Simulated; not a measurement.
# Angle-resolved view of bilayer T-MgBr2, part 3 of 3

Wanted: the bands by layer, the work function or ionisation potential, and valence spectra of bilayer T-MgBr2.

DFT, PBEsol, plane-wave PAW, default files, scalar-relativistic (the session's first sound run).

So far, gap on the k-mesh (eV): step 2 (relaxing the atoms) 4.64.

### Step 3. Layer-resolved bands, DOS and potential (continued)

Regions along c: top from 14.5 to 20.7 Å, middle from 9.9 to 14.4 Å.

States with weight above 0.08 nearest the zero at K of the zone, within the window kept, -3.5 to 7.6 eV (levels that the program groups as degenerate share a row):

```csv
E (eV),"weight, total","weight, top","weight, middle"
-3.10,1.00,0.26,0.48
-2.94,1.00,0.33,0.34
-2.65,2.00,0.48,1.02
-2.37,2.00,0.72,0.56
-1.94,1.00,0.31,0.38
-1.72,1.00,0.25,0.49
-0.90,2.00,0.67,0.66
-0.48,2.00,0.55,0.89
6.12,1.00,0.34,0.31
6.67,1.00,0.38,0.24
```

States with weight above 0.08 nearest the zero at Γ of the zone, within the window kept, -3.5 to 7.6 eV (levels that the program groups as degenerate share a row):

```csv
E (eV),"weight, total","weight, top","weight, middle"
-3.27,1.00,0.29,0.40
-2.75,1.00,0.39,0.23
-0.91,1.00,0.34,0.32
-0.42,2.00,0.41,1.18
-0.34,2.00,0.58,0.83
-0.09,1.00,0.28,0.42
-0.06,2.00,0.70,0.60
0.00,2.00,0.53,0.94
4.64,1.00,0.30,0.38
5.27,1.00,0.39,0.21
```

States with weight above 0.08 nearest the zero at M of the zone, within the window kept, -3.5 to 7.6 eV (levels that the program groups as degenerate share a row):

```csv
E (eV),"weight, total","weight, top","weight, middle"
-3.03,1.00,0.35,0.29
-2.77,1.00,0.30,0.40
-1.53,1.00,0.29,0.42
-1.25,1.00,0.23,0.54
-1.11,1.00,0.32,0.36
-1.09,1.00,0.37,0.25
-0.65,1.00,0.26,0.48
-0.59,1.00,0.33,0.33
-0.54,1.00,0.33,0.34
-0.39,1.00,0.24,0.51
```

The largest force component on a free atom is 0.046 eV/Å, a little over the usual target of 0.03 eV/Å.

### Step 4. With spin–orbit coupling

This step: DFT, PBEsol, plane-wave PAW, default files, with spin-orbit coupling.

Spin–orbit coupling splits and shifts levels of heavy atoms, so the bands are solved again with spinors.

input.yaml

```yaml
crystal:
  lattice:
    - [3.8099999998, 0.0, 0.0]
    - [-1.9049999999, 3.2995567882, 0.0]
    - [0.0, 0.0, 24.39]
  atoms:
    - { symbol: Br, position: [0.3333333333, 0.6666666667, 0.6850466596] }
    - { symbol: Mg, position: [0.0, 0.0, 0.6235589657] }
    - { symbol: Br, position: [0.6666666667, 0.3333333333, 0.5623396975] }
    - { symbol: Br, position: [0.3333333333, 0.6666666667, 0.4376603025] }
    - { symbol: Mg, position: [0.0, 0.0, 0.3764410343] }
    - { symbol: Br, position: [0.6666666667, 0.3333333333, 0.3149533404] }
kpoints:
  mp_grid: { grid: [12, 12, 1] }
  band_path:
    path:
      - [0.3333333333333, 0.3333333333333, 0.0]
      - [0.0, 0.0, 0.0]
      - [0.5, 0.0, 0.0]
      - [0.3333333333333, 0.3333333333333, 0.0]
    npoints: 20
scf:
  occupations: { method: fermi_dirac, width: 0.02 }
  n_extra_bands: 20
hamiltonian:
  xc: pbesol
  pseudopotentials: { kind: paw_fr }
output:
  forces: true
  write_potential: true
  volumetric_format: []
  fatbands: true
magnetization:
  noncollinear: true
  spin_orbit: true
```

Run with:

```bash
dft run input.yaml --threads 4 --pin off --max-ram 10240MiB --backend cpu --events-out ev --progress --plain --runs-dir out
```

Numbers of over 12 decimals in the logs are rounded to 6 here.

The program printed:

```text
[...]
non-collinear run that drives no moment, with spin-orbit: no starting moment large enough to seed its density (crystal.atoms[].spin), no starting occupations that ask for one, no magnetisation constraint and no magnetic field, so the semilocal B_xc is pinned to zero
Crystal: 6 atoms, lattice volume = 306.614 Å³
Basis set: ecut = 420 eV, 5973 PW (Γ), exchange–correlation on 54×54×360 points (8 copies of the dense FFT grid, shifted against one another)
Bands: 68, of which v1, the nominal top of the filled ones, is band 48 counted from 1 (47 counted from 0)
Symmetry: 12 space group operations + 12 with time reversal
[...]
k-points: 19 of 144
Projection manifold: j_resolved (fully-relativistic pseudo-atomic orbitals)
[...]
SCF iter   1: F=—  HF=-14780.920173 eV  |F-HF|=—  |Δ(HF+E_count)|=         —  Δρ=1.62e-2  dr2=1.36e0  dr2_m=0.00e0 (ungated)  ethr=3.03e-3  |M|=0.00e0 ∫|m|=0.00e0 μB  |m|>n=0.0e0 m-floor=0.0e0 τ_xc=0.0e0  β_m=0.30  ⟨swp⟩=3.2  Hψ=4812  notcnv=0
[...]
spin=Noncollinear: Resta preconditioning applied to the charge; magnetization (m_x, m_y, m_z) channels mix plain (no charge-response kernel on spin).
SCF iter   2: F=—  HF=-14780.615499 eV  |F-HF|=—  |Δ(HF+E_count)|=   3.05e-1  Δρ=1.06e-2  dr2=5.32e-1  dr2_m=0.00e0 (ungated)  ethr=2.84e-3  |M|=0.00e0 ∫|m|=0.00e0 μB  |m|>n=0.0e0 m-floor=0.0e0 τ_xc=0.0e0  β_m=0.54  ⟨swp⟩=2.2  Hψ=838  notcnv=0  defer=22
[...]
SCF iter   8: F=-14780.483182 eV  HF=-14780.483182 eV  |F-HF|=2.03e-8  |Δ(HF+E_count)|=   2.54e-7  Δρ=2.12e-6  dr2=1.61e-8  dr2_m=0.00e0 (ungated)  ethr=2.08e-10  |M|=0.00e0 ∫|m|=0.00e0 μB  |m|>n=0.0e0 m-floor=0.0e0 τ_xc=0.0e0  ⟨swp⟩=17.1  Hψ=5789  notcnv=0
SCF 1 converged in 8 iterations: F = -14780.483182 eV  dr2 = 1.61e-8
[...]
SCF converged after 8 iterations
Magnetization: |M| = 0.0000 μB,  M = (+0.0000, +0.0000, +0.0000) μB
Absolute magnetization: 0.0000 μB (∫|m|)
  site 0: m = (+0.0000, +0.0000, +0.0000) μB, |m| = 0.0000 μB  (R = 1.10 Å)
  site 1: m = (+0.0000, +0.0000, +0.0000) μB, |m| = 0.0000 μB  (R = 1.10 Å)
  site 2: m = (+0.0000, +0.0000, +0.0000) μB, |m| = 0.0000 μB  (R = 1.10 Å)
  site 3: m = (+0.0000, +0.0000, +0.0000) μB, |m| = 0.0000 μB  (R = 1.10 Å)
  site 4: m = (+0.0000, +0.0000, +0.0000) μB, |m| = 0.0000 μB  (R = 1.10 Å)
  site 5: m = (+0.0000, +0.0000, +0.0000) μB, |m| = 0.0000 μB  (R = 1.10 Å)
Free energy (F): -14780.483182 eV
[...]
Internal energy: -14780.483182 eV  (E = F + TS)
E sigma→0 (E₀):  -14780.483182 eV
Fermi energy:    0.203492 eV
[...]
--- Forces (eV/Å), atoms counted from 1 ---
  atom   1  Br     0.00000000     0.00000000     0.04813888
  atom   2  Mg     0.00000000     0.00000000     0.04297326
  atom   3  Br     0.00000000    -0.00000000     0.03154447
  atom   4  Br     0.00000000     0.00000000    -0.03154447
  atom   5  Mg    -0.00000000    -0.00000000    -0.04297326
  atom   6  Br     0.00000000    -0.00000000    -0.04813888
  max |Σ_I F_I| component: 9.26e-18 eV/Å
--- Band table (eV; the first three rows and the last of 19) ---
  k-point 0: bands = [... 44 lower, -2.1016, -2.1016, -2.0406, -2.0406, 2.4227, 2.4227, 3.0525, 3.0525, ... 16 higher]
  k-point 1: bands = [... 44 lower, -2.1740, -2.1740, -2.0631, -2.0631, 2.7391, 2.7391, 3.2909, 3.2909, ... 16 higher]
  k-point 2: bands = [... 44 lower, -2.3142, -2.3142, -2.1128, -2.1128, 3.4131, 3.4131, 3.7442, 3.7442, ... 16 higher]
  k-point 18: bands = [... 44 lower, -2.7448, -2.7448, -2.6439, -2.6439, 3.8987, 3.8987, 4.4468, 4.4468, ... 16 higher]
```

Elapsed: 2.1 min, on 4 threads of Arm Neoverse V2, shared host; peak memory 2 GiB.

This step gave:

| Property | Result |
| --- | --- |
| free energy | -14780.4832 eV |
| Fermi energy | 0.2035 eV |
| gap on the k-mesh | 4.463 eV |
| gap on the path | 4.463 eV |
| least direct gap on the path | 4.463 eV |
| valence top on path | 0 eV |
| ionisation potential, upper face | 7.153 eV |
| upper vacuum level less the lowest empty level (Kohn–Sham affinity) | 2.690 eV |
| ionisation potential, lower face | 7.153 eV |

Electronic bands along the path, in eV, zero at the valence-band maximum; v1 is the highest filled band, c1 the lowest empty one:

```csv
point,v4,v3,v2,v1
K,-0.70,-0.70,-0.60,-0.60
halfway,-0.49,-0.49,-0.27,-0.27
Γ,-0.06,-0.06,0.00,0.00
halfway,-0.39,-0.39,-0.18,-0.18
M,-0.58,-0.58,-0.50,-0.50
halfway,-0.70,-0.70,-0.57,-0.57
K,-0.70,-0.70,-0.60,-0.60
```

The two runs compared:

```csv
quantity,this run,base run,difference
"ionisation potential, upper face (eV)",7.1531,7.336,-0.183
upper vacuum level less the lowest empty level (Kohn–Sham affinity) (eV),2.6897,2.6924,-0.00270
gap on the k-mesh (eV),4.4633,4.6436,-0.180
```

One result that differs is the gap on the k-mesh, 4.46 eV against 4.64 eV.

### Step 5. What came out

```yaml
ionisation_potential: 7.34 eV
electron_affinity_kohn_sham: 2.69 eV
```

The valence top of bilayer T-MgBr2 lies 7.34 eV below the vacuum and the lowest empty level 2.69 eV without spin–orbit coupling (7.15 and 2.69 eV with it). The gap on the path is nearly direct (the least direct gap, at Γ, is within 0.03 eV). At 21.2 eV the valence spectrum has its highest listed peaks within 10.8 eV at 0.5 eV (Br 4p) and 2.9 eV (Br 4p). At 1486.7 eV the valence spectrum has its highest listed peaks within 13 eV at 0.5 eV (Br 4p) and 2.9 eV (Br 4p). The shell named is the one with most of the intensity, cross sections included, not always the one with most states there. In the main run, from 1486.7 eV towards hard X-rays the Br 4s share grows by 21 points, as its cross section falls more slowly with photon energy than those of the shells it gains on. With spin-orbit coupling on, the ionisation potential moves from 7.34 to 7.15 eV. The in-plane lattice is the parent's, not this functional's own, and band edges are sensitive to such strain. The affinity uses the Kohn–Sham gap, which is too small, so the true affinity is lower and the true ionisation potential usually higher.

[Logs are printed without paths, hosts, clocks, repeated set-up lines and the standing remarks that a program may print on its own settings, such as how far it seeks lower states.]

[Hosts, paths, dates, database ids (printed as entryN), source tags and the programs' standing remarks are cut or masked in the printed files.]

[Maps of the electrostatic potential energy from the program leave out the sawtooth potential of an applied field or a dipole correction, so their vacuum need not be flat; work functions include it.]
